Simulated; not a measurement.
# The self-interstitial S_i (8-fold void) in MgS (Fm-3m) at charge 0

Aim: the structure, spin and electronic states of S_i (8-fold void) in MgS (Fm-3m) with charge 0. The model is a cell of 54 host atoms with 1 S put in.

Calculated with an electronic-structure code; plane-wave PAW DFT, PBEsol; relaxation and single points of a defect supercell.

### Step 1. Set-up

The cell holds 55 atoms: 27 Mg and 28 S. Cell: a = 10.992 Å, b = 10.992 Å, c = 10.992 Å, α = 60.0°, β = 60.0°, γ = 60.0°. It derives from MgS (space group Fm-3m). Nearest the centre at fractional (0.250, 0.250, 0.917): S55 at 0.00 Å, Mg25 at 2.24 Å, S2 at 2.24 Å, S12 at 2.24 Å, Mg19 at 2.24 Å, Mg7 at 2.24 Å, S24 at 2.24 Å, Mg29 at 2.24 Å.

As a file:

```xyz
55
Lattice="0.0000 7.7729 7.7729 7.7729 0.0000 7.7729 7.7729 7.7729 0.0000" Properties=species:S:1:pos:R:3 pbc="T T T"
Mg    0.0000    0.0000    0.0000
S     2.5910    2.5910    2.5910
Mg    2.5910    2.5910    0.0000
S     5.1819    5.1819    2.5910
Mg    5.1819    5.1819    0.0000
S     7.7729    7.7729    2.5910
Mg    2.5910    0.0000    2.5910
S     5.1819    2.5910    5.1819
Mg    5.1819    2.5910    2.5910
S     7.7729    5.1819    5.1819
Mg    7.7729    5.1819    2.5910
S    10.3638    7.7729    5.1819
Mg    5.1819    0.0000    5.1819
S     7.7729    2.5910    7.7729
Mg    7.7729    2.5910    5.1819
S    10.3638    5.1819    7.7729
Mg   10.3638    5.1819    5.1819
S    12.9548    7.7729    7.7729
Mg    0.0000    2.5910    2.5910
S     2.5910    5.1819    5.1819
Mg    2.5910    5.1819    2.5910
S     5.1819    7.7729    5.1819
Mg    5.1819    7.7729    2.5910
S     7.7729   10.3638    5.1819
Mg    2.5910    2.5910    5.1819
S     5.1819    5.1819    7.7729
Mg    5.1819    5.1819    5.1819
S     7.7729    7.7729    7.7729
Mg    7.7729    7.7729    5.1819
S    10.3638   10.3638    7.7729
Mg    5.1819    2.5910    7.7729
S     7.7729    5.1819   10.3638
Mg    7.7729    5.1819    7.7729
S    10.3638    7.7729   10.3638
Mg   10.3638    7.7729    7.7729
S    12.9548   10.3638   10.3638
Mg    0.0000    5.1819    5.1819
S     2.5910    7.7729    7.7729
Mg    2.5910    7.7729    5.1819
S     5.1819   10.3638    7.7729
Mg    5.1819   10.3638    5.1819
S     7.7729   12.9548    7.7729
Mg    2.5910    5.1819    7.7729
S     5.1819    7.7729   10.3638
Mg    5.1819    7.7729    7.7729
S     7.7729   10.3638   10.3638
Mg    7.7729   10.3638    7.7729
S    10.3638   12.9548   10.3638
Mg    5.1819    5.1819   10.3638
S     7.7729    7.7729   12.9548
Mg    7.7729    7.7729   10.3638
S    10.3638   10.3638   12.9548
Mg   10.3638   10.3638   10.3638
S    12.9548   12.9548   12.9548
S     9.0683    9.0683    3.8864
```

The host's dielectric constants go in as inputs: 5.53 for the electrons alone, 14.81 with the ions, from a response run on this crystal (DFPT, PBEsol) at that run's own cell.

The cell's shortest repeat is 11.0 Å.

The run is spin-polarised, with the moment locked to 2 μB.

### Step 2. Geometry, PBEsol

Each atom starts 0.05 Å or so off its site in a random direction: a symmetric start keeps its symmetry, and would miss off-centre moves and Jahn–Teller distortions. Forces are taken at one point at (¼, ¼, ¼). The moment is locked at 2 μB to get this spin state; other moments, where tried, are runs of their own.

Input file q0_M2.relax/input.yaml:

```yaml
crystal:
  lattice:
    - [0.0, 2.59095128, 2.59095128]
    - [2.59095128, 0.0, 2.59095128]
    - [2.59095128, 2.59095128, 0.0]
  atoms:
    - { symbol: Mg, position: [0.0, 0.0, 0.0] }
    - { symbol: S, position: [0.5, 0.5, 0.5] }
  supercell: [3, 3, 3]
  defects: [{ interstitial: { symbol: S, position: [0.25, 0.25, 0.916667] } }]
basis:
  ecutwfc: 420
  xc_grid: 2
hamiltonian:
  xc: pbesol
kpoints:
  mp_grid: { grid: [1, 1, 1], shift: [0.25, 0.25, 0.25] }
magnetization:
  spin_polarized: true
  initial_magnetization: 2
  spin_locking: { lock_magnetization: hard }
scf:
  occupations: { method: fixed }
  max_iter: 60
output:
  forces: true
  charged_corrections: { epsilon: 5.53, static_epsilon: 14.81 }
relax:
  f_tol: 0.02
  max_steps: 80
  random_displacement: { amplitude: 0.05, seed: 8962 }
checkpoint:
  write: "../q0_M2.relax.run"
  compress: false
  write_wavefunctions: true
  write_every: 100000
```

Command:

```
dft run input.yaml --threads 4 --pin off --max-ram 7536MiB --backend cpu --events-out ev --progress --plain --runs-dir out
```

Numbers of over 12 decimals in the logs are rounded to 6 here.

Output:

```text
[... repeated set-up lines and file paths are left out, and long positions are rounded to six places ...]
Engine: dft, aarch64-unknown-linux-gnu
Pseudopotentials: kind: paw
Pseudopotential: Mg, paw, valence charge 10, recommended cutoff 420 eV (normal), Mg.paw
Pseudopotential: S, paw, valence charge 6, recommended cutoff 420 eV (normal), S.paw
Functional definition: PBEsol
  exchange = pbesol_x
  correlation = pbesol_c
Crystal: 55 atoms, lattice volume = 939.229 Å³
Basis set: ecut = 420 eV, 18197 PW (Γ), exchange–correlation on 150×150×150 points (8 copies of the dense FFT grid, shifted against one another)
Bands: 275, of which v1, the nominal top of the filled ones, is band 219 counted from 1 (218 counted from 0)
Symmetry: 1 space group operations
k-points: 1
Non-local potential: Mg, projectors of the file, l = 0: 3, l = 1: 2, l = 2: 1
Non-local potential: S, projectors of the file, l = 0: 2, l = 1: 2, l = 2: 2
PAW form: soft (Blöchl's): semilocal exchange-correlation on the pseudo side does not see the compensation charge
PAW frozen core: Mg, regenerated for the run's functional, and the local potential with it (the file was generated under x = pbe(κ = 0.804, μ = 0.219515), c = pbe(β = 0.066725))
PAW frozen core: S, regenerated for the run's functional, and the local potential with it (the file was generated under x = pbe(κ = 0.804, μ = 0.219515), c = pbe(β = 0.066725))
PAW one-centre angular grid: Mg, 110 points (default); XC on 64 Gauss nodes
PAW one-centre angular grid: S, 110 points (default); XC on 64 Gauss nodes
Initial density: superposition of atomic densities (chi_scale 0.1, normalization cell, long waves kept (reshape's long-wave potential 0.16 eV rms))
Starting moments: Σ|m| = 2 μB on 55 of 55 sites
Initial wavefunctions: pseudopotential atomic-orbital guess
Functional: x = pbesol(κ = 0.804, μ = 0.123457), c = pbesol(β = 0.046)
iter 1 solved again at ethr=2.27e-3 eV; its pass at ethr=3.10e-3 eV (dr2=9.93e0 eV) is discarded
SCF iter   1: F=—  HF=-76471.558582 eV  |F-HF|=—  |Δ(HF+E_count)|=         —  Δρ=2.08e-2 (↑1.59e-2 ↓2.08e-2)  dr2=9.91e0  dr2_m=2.28e-1  M=2.000 μB ∫|m|=2.013 μB  β_m=0.30  ethr=2.27e-3  ⟨swp⟩=1.0  Hψ=2420  notcnv=0  defer=96
preconditioner: auto → Resta (q_TF=auto, 2.403 Å⁻¹)  ε∞=4.0  [insulator: Δε(μ)=0.042 eV  Ē_g=10.508 eV  n_scr=228 (ndim 8)  ℏωp=18.1 eV  f_vac=0.000  ε∞_Penn≈4.0]
spin=Collinear: Resta preconditioning applied to the charge; magnetization (m = ρ↑ − ρ↓) channel mixes plain (no charge-response kernel on spin).
SCF iter   2: F=—  HF=-76470.494653 eV  |F-HF|=—  |Δ(HF+E_count)|=    1.06e0  Δρ=1.44e-2 (↑1.14e-2 ↓1.44e-2)  dr2=4.37e0  dr2_m=1.30e-1  M=2.000 μB ∫|m|=2.016 μB  β_m=0.60  ethr=2.26e-3  ⟨swp⟩=2.0  Hψ=465  notcnv=0  defer=107
SCF iter   3: F=—  HF=-76470.329126 eV  |F-HF|=—  |Δ(HF+E_count)|=   1.66e-1  Δρ=3.43e-3 (↑2.38e-3 ↓3.43e-3)  dr2=2.56e-1  dr2_m=1.32e-2  M=2.000 μB ∫|m|=2.040 μB  β_m=0.67  ethr=9.98e-4  ⟨swp⟩=2.5  Hψ=845  notcnv=0  defer=107
SCF iter   4: F=—  HF=-76470.396293 eV  |F-HF|=—  |Δ(HF+E_count)|=   6.72e-2  Δρ=3.85e-3 (↑6.67e-4 ↓3.85e-3)  dr2=1.88e-1  dr2_m=2.83e-2  M=2.000 μB ∫|m|=2.040 μB  β_m=0.55  ethr=5.83e-5  ⟨swp⟩=3.5  Hψ=687  notcnv=0  defer=108
SCF iter   5: F=—  HF=-76470.388464 eV  |F-HF|=—  |Δ(HF+E_count)|=   7.83e-3  Δρ=7.28e-4 (↑4.08e-4 ↓7.28e-4)  dr2=8.59e-3  dr2_m=7.30e-4  M=2.000 μB ∫|m|=2.046 μB  β_m=0.59  ethr=4.28e-5  ⟨swp⟩=2.0  Hψ=717  notcnv=0  defer=108
SCF iter   6: F=—  HF=-76470.389543 eV  |F-HF|=—  |Δ(HF+E_count)|=   1.08e-3  Δρ=3.82e-4 (↑1.85e-4 ↓3.82e-4)  dr2=1.76e-3  dr2_m=2.79e-4  M=2.000 μB ∫|m|=2.048 μB  β_m=0.80  ethr=1.96e-6  ⟨swp⟩=2.0  Hψ=724  notcnv=0  defer=108
SCF iter   7: F=—  HF=-76470.390286 eV  |F-HF|=—  |Δ(HF+E_count)|=   7.43e-4  Δρ=1.85e-4 (↑4.92e-5 ↓1.85e-4)  dr2=4.83e-4  dr2_m=7.38e-5  M=2.000 μB ∫|m|=2.050 μB  β_m=0.79  ethr=4.02e-7  ⟨swp⟩=2.5  Hψ=862  notcnv=0  defer=108
SCF iter   8: F=—  HF=-76470.390297 eV  |F-HF|=—  |Δ(HF+E_count)|=   1.13e-5  Δρ=9.26e-5 (↑1.51e-5 ↓9.26e-5)  dr2=9.66e-5  dr2_m=1.88e-5  M=2.000 μB ∫|m|=2.050 μB  β_m=0.87  ethr=1.10e-7  ⟨swp⟩=2.0  Hψ=676  notcnv=0  defer=108
SCF iter   9: F=—  HF=-76470.390297 eV  |F-HF|=—  |Δ(HF+E_count)|=   2.56e-8  Δρ=5.30e-5 (↑4.36e-6 ↓5.30e-5)  dr2=3.03e-5  dr2_m=6.30e-6  M=2.000 μB ∫|m|=2.050 μB  β_m=0.93  ethr=2.21e-8  ⟨swp⟩=2.0  Hψ=676  notcnv=0  defer=108
SCF iter  10: F=—  HF=-76470.390297 eV  |F-HF|=—  |Δ(HF+E_count)|=   3.19e-7  Δρ=2.11e-5 (↑1.89e-6 ↓2.11e-5)  dr2=4.65e-6  dr2_m=1.02e-6  M=2.000 μB ∫|m|=2.050 μB  β_m=0.97  ethr=2.28e-9  ⟨swp⟩=3.5  Hψ=1387  notcnv=0
SCF iter  11: F=-76470.390296 eV  HF=-76470.390297 eV  |F-HF|=1.18e-7  |Δ(HF+E_count)|=   2.14e-8  Δρ=4.07e-6 (↑8.37e-7 ↓4.07e-6)  dr2=2.31e-7  dr2_m=3.85e-8  M=2.000 μB ∫|m|=2.050 μB  ethr=1.06e-9  ⟨swp⟩=3.5  Hψ=1358  notcnv=0
SCF 1 converged in 11 iterations: F = -76470.390296 eV  dr2 = 2.31e-7
  greatest PAW one-centre occupation: 1.000 electrons in one spin orbital (limit 2), on the Mg atom at site 18 (counted from 0), in its partial waves of l = 0
relax step   1: F+E_penalty+E_count = -76470.39029642 eV  Δ(F+E_penalty+E_count) = +0.000e0 eV  max|allowed force component| = 3.026e0 eV/Å  Δτ_max = 0.0000 Å  (11 SCF iters, dr2 threshold 1.00e-5 eV, accepted)
[... the SCF cycles and remarks between the steps are left out from here to the last step ...]
relax step   2: F+E_penalty+E_count = -76473.25114608 eV  Δ(F+E_penalty+E_count) = -2.861e0 eV  max|allowed force component| = 1.705e0 eV/Å  Δτ_max = 0.1768 Å  (5 SCF iters, dr2 threshold 1.00e-4 eV, accepted)
relax step   3: F+E_penalty+E_count = -76474.56921542 eV  Δ(F+E_penalty+E_count) = -1.318e0 eV  max|allowed force component| = 4.650e-1 eV/Å  Δτ_max = 0.1980 Å  (6 SCF iters, dr2 threshold 1.00e-4 eV, accepted)
relax step   4: F+E_penalty+E_count = -76474.73040219 eV  Δ(F+E_penalty+E_count) = -1.612e-1 eV  max|allowed force component| = 2.819e-1 eV/Å  Δτ_max = 0.1130 Å  (6 SCF iters, dr2 threshold 1.61e-5 eV, accepted)
relax step   5: F+E_penalty+E_count = -76474.83202919 eV  Δ(F+E_penalty+E_count) = -1.016e-1 eV  max|allowed force component| = 2.901e-1 eV/Å  Δτ_max = 0.2000 Å  (6 SCF iters, dr2 threshold 5.91e-6 eV, accepted)
relax step   6: F+E_penalty+E_count = -76474.87051371 eV  Δ(F+E_penalty+E_count) = -3.848e-2 eV  max|allowed force component| = 1.953e-1 eV/Å  Δτ_max = 0.0721 Å  (5 SCF iters, dr2 threshold 3.09e-5 eV, accepted)
relax step   7: F+E_penalty+E_count = -76474.91021524 eV  Δ(F+E_penalty+E_count) = -3.970e-2 eV  max|allowed force component| = 1.293e-1 eV/Å  Δτ_max = 0.2000 Å  (6 SCF iters, dr2 threshold 1.73e-5 eV, accepted)
relax step   8: F+E_penalty+E_count = -76474.91218488 eV  Δ(F+E_penalty+E_count) = -1.970e-3 eV  max|allowed force component| = 1.546e-1 eV/Å  Δτ_max = 0.1026 Å  (5 SCF iters, dr2 threshold 7.32e-6 eV, accepted)
relax step   9: F+E_penalty+E_count = -76474.91578750 eV  Δ(F+E_penalty+E_count) = -3.603e-3 eV  max|allowed force component| = 1.255e-1 eV/Å  Δτ_max = 0.1067 Å  (5 SCF iters, dr2 threshold 1.05e-5 eV, accepted)
relax step  10: F+E_penalty+E_count = -76474.92427615 eV  Δ(F+E_penalty+E_count) = -8.489e-3 eV  max|allowed force component| = 7.256e-2 eV/Å  Δτ_max = 0.0530 Å  (5 SCF iters, dr2 threshold 1.04e-5 eV, accepted)
relax step  11: F+E_penalty+E_count = -76474.92629391 eV  Δ(F+E_penalty+E_count) = -2.018e-3 eV  max|allowed force component| = 1.551e-2 eV/Å  Δτ_max = 0.0158 Å  (5 SCF iters, dr2 threshold 1.76e-6 eV, accepted)
iter 1 solved again at ethr=3.23e-11 eV; its pass at ethr=3.10e-3 eV (dr2=1.42e-7 eV) is discarded
SCF iter   1: F=—  HF=-76474.926294 eV  |F-HF|=—  |Δ(HF+E_count)|=         —  Δρ=1.65e-6 (↑1.45e-6 ↓1.65e-6)  dr2=1.41e-7  dr2_m=1.60e-9  M=2.000 μB ∫|m|=2.064 μB  β_m=0.30  ethr=3.23e-11  ⟨swp⟩=1.0  Hψ=1342  notcnv=0  defer=96
iter 2 did not close the SCF: its close was put off for a magnetic moment that had not settled (scf_convergence_deferred on its scf_iter line)
SCF iter   2: F=-76474.926294 eV  HF=-76474.926294 eV  |F-HF|=2.50e-8  |Δ(HF+E_count)|=   6.14e-9  Δρ=1.23e-6 (↑1.11e-6 ↓1.23e-6)  dr2=8.11e-8  dr2_m=8.05e-10  M=2.000 μB ∫|m|=2.064 μB  β_m=0.65  ethr=2.28e-11  ⟨swp⟩=2.0  Hψ=1178  notcnv=0
SCF iter   3: F=-76474.926294 eV  HF=-76474.926294 eV  |F-HF|=1.40e-9  |Δ(HF+E_count)|=   5.36e-9  Δρ=2.36e-7 (↑2.12e-7 ↓2.36e-7)  dr2=3.76e-9  dr2_m=2.17e-11  M=2.000 μB ∫|m|=2.064 μB  ethr=1.85e-11  ⟨swp⟩=2.0  Hψ=1377  notcnv=0
SCF 12 converged in 3 iterations: F = -76474.926294 eV  dr2 = 3.76e-9
relax step  12: F+E_penalty+E_count = -76474.92629394 eV  Δ(F+E_penalty+E_count) = -3.816e-8 eV  max|allowed force component| = 1.549e-2 eV/Å  Δτ_max = 0.0000 Å  (3 SCF iters, accepted)
NSCF: frozen V_eff on 1 k-points
the band table was solved once a step of the walk had ended and its energy, with any forces and stress, was formed, with the checks that follow a solve (2322 applications of the Hamiltonian). They found nothing against the state; [...]
SCF converged after 3 iterations
Magnetization: 2.0000 μB (220.0000 up, 218.0000 down)
Absolute magnetization: 2.0605 μB (∫|ρ↑−ρ↓|, with the PAW one-centre terms)
Spin contamination: 0.0031 ħ² per cell (⟨S²⟩ above its minimum at these occupations)
Per-site moments (μB) at R_I (Å): [(0.0037833, 1.022880), (0.206019, 0.987255), (0.00430677, 1.007602), [... 52 left out ...]
Free energy (F): -76474.926294 eV
Harris-Foulkes:  -76474.926294 eV  (|F-HF|=1.40e-9)
Internal energy: -76474.926294 eV  (E = F + TS)
E sigma→0 (E₀):  -76474.926294 eV
Fermi energy:    8.226623 (↑ 8.226623, ↓ 6.793641) eV
--- Per-component energies (eV) ---
  E_band       = -8764.569211
  E_kinetic    = 5137.544318
  E_local      = -44779.587426  (includes V_loc(G=0)·N_el)
  E_nonlocal   = 3385.481058
  E_hartree    = 15942.766830
  E_xc         = -3520.494381
  E_vxc        = -3523.158791  (∫ρ·V_xc dr)
  E_paw        = -23955.624810  (= ΣΔE_a)
  E_vpaw       = -870.382742  (= ΣTr[D̂ρ^β])
  E_aug_tail   = -0.000042  (compensation charges beyond the density's cutoff)
  E_ewald      = -28688.335703
  E_core_change = 3.323862  (= ΣΔE_core)
  E_smearing   = -0.000000  (= −TS)
  E_closure    = 0.000000  (closes the sum)
  Σ components = -76474.926294   (vs F -76474.926294, Δ=0.00e0)
--- Forces (eV/Å), atoms counted from 1 ---
  atom   1  Mg    -0.00010467     0.00251667     0.01548890
  atom   2  S     -0.00383045    -0.00370027     0.00050356
  [... 3 atoms left out ...]
  atom   6  S      0.01258468     0.00727011    -0.00826036
  atom   7  Mg    -0.01018370     0.00068012     0.00738473
  [... 1 atom left out ...]
  atom   9  Mg    -0.00445057     0.00463862     0.00198731
  [... 2 atoms left out ...]
  atom  12  S      0.00298630    -0.00290242     0.00267676
  [... 6 atoms left out ...]
  atom  19  Mg    -0.01066536    -0.00461294    -0.00446152
  [... 4 atoms left out ...]
  atom  24  S      0.00760960     0.00794498     0.00829453
  atom  25  Mg    -0.00562343    -0.00544411     0.00276816
  [... 3 atoms left out ...]
  atom  29  Mg    -0.00378446     0.00283988    -0.00933088
  [... 25 atoms left out ...]
  atom  55  S      0.00633128    -0.00642007     0.00386931
  max |Σ_I F_I| component: 1.72e-5 eV/Å
--- Band table (eV) ---
  k-point 0 ↑: bands = ["-67.7552", "-67.7392", "-67.7318", "-67.7311", [... 267 left out ...] "14.0478", "14.0631", "14.1899", "14.2044"]
  k-point 0 ↓: bands = ["-67.7465", "-67.7392", "-67.7318", "-67.7311", [... 267 left out ...] "14.0667", "14.0911", "14.2062", "14.2314"]
--- Relaxed structure (12 steps of the walk, 12 accepted, 0 SCFs on fresh bases) ---
  F+E_penalty+E_count = -76474.92629394 eV   max|allowed force component| = 1.549e-2 eV/Å
  atoms:
    - { symbol: Mg, position: [-0.004798, 0.000940, 0.000500] }
    - { symbol: S, position: [0.141182, 0.164423, 0.212073] }
    [... 3 atoms left out ...]
    - { symbol: S, position: [0.147372, 0.165114, 0.813782] }
    - { symbol: Mg, position: [-0.006206, 0.338810, 0.002519] }
    [... 1 atom left out ...]
    - { symbol: Mg, position: [-0.007887, 0.341665, 0.340774] }
    [... 2 atoms left out ...]
    - { symbol: S, position: [0.159369, 0.518265, 0.826444] }
    [... 6 atoms left out ...]
    - { symbol: Mg, position: [0.354833, -0.064698, 0.021695] }
    [... 4 atoms left out ...]
    - { symbol: S, position: [0.545278, 0.163857, 0.807750] }
    - { symbol: Mg, position: [0.332132, 0.341526, 6.176858617762404e-5] }
    [... 3 atoms left out ...]
    - { symbol: Mg, position: [0.335444, 0.339105, 0.660673] }
    [... 25 atoms left out ...]
    - { symbol: S, position: [0.271767, 0.191180, 0.938310] }
```

It took 4.1 min on 4 threads of Arm Neoverse V1, shared host; peak memory 2.8 GiB; 16 min of CPU time.

The steps of the relaxation:

| step | energy less that of the first step (eV) | largest force component (eV/Å) |
| --- | --- | --- |
| 1 | 0.0000 | 3.0264 |
| 2 | -2.8608 | 1.7045 |
| 3 | -4.1789 | 0.4650 |
| 4 | -4.3401 | 0.2819 |
| 5 | -4.4417 | 0.2901 |
| 6 | -4.4802 | 0.1953 |
| 7 | -4.5199 | 0.1293 |
| 8 | -4.5219 | 0.1546 |
| 9 | -4.5255 | 0.1255 |
| 10 | -4.5340 | 0.0726 |
| 11 | -4.5360 | 0.0155 |
| 12 | -4.5360 | 0.0155 |

The atoms that moved most (Å, from the sites as typed, ahead of the random displacement, the mean shift of all atoms taken out):

| atom | dx | dy | dz | length |
| --- | --- | --- | --- | --- |
| Mg19 | -0.337 | 0.335 | -0.337 | 0.582 |
| S55 | -0.291 | 0.336 | -0.289 | 0.531 |
| S2 | 0.333 | 0.154 | -0.216 | 0.426 |
| S24 | -0.223 | 0.152 | 0.329 | 0.426 |
| S6 | -0.167 | -0.303 | -0.163 | 0.382 |
| S12 | 0.086 | -0.111 | 0.084 | 0.164 |
| Mg9 | 0.120 | -0.005 | 0.003 | 0.120 |
| Mg47 | 0.003 | -0.005 | 0.117 | 0.117 |

The largest force component ends at 0.0155 eV/Å, within the tolerance of 0.02 eV/Å. The energy fell by 4.54 eV, counted from the randomly displaced start.

Neighbours of S55 at the end:

| atom | distance (Å) |
| --- | --- |
| Mg19 | 2.297 |
| Mg25 | 2.510 |
| S24 | 2.530 |
| S2 | 2.534 |
| S6 | 2.546 |
| Mg29 | 2.547 |
| Mg7 | 2.549 |
| S12 | 2.936 |

(Part 1 of 2 ends here.)

[Logs are printed without paths, hosts, clocks, repeated set-up lines and the standing remarks that a program may print on its own settings, such as how far it seeks lower states.]

[Hosts, paths, dates, database ids (printed as entryN), source tags and the programs' standing remarks are cut or masked in the printed files.]

[A defect's name tells the site on which it was built; relaxed atoms can leave that site.]

[For some hosts the program warned that the k-mesh of the response run may be too coarse for force constants and the static dielectric constant; such warnings are not shown here.]
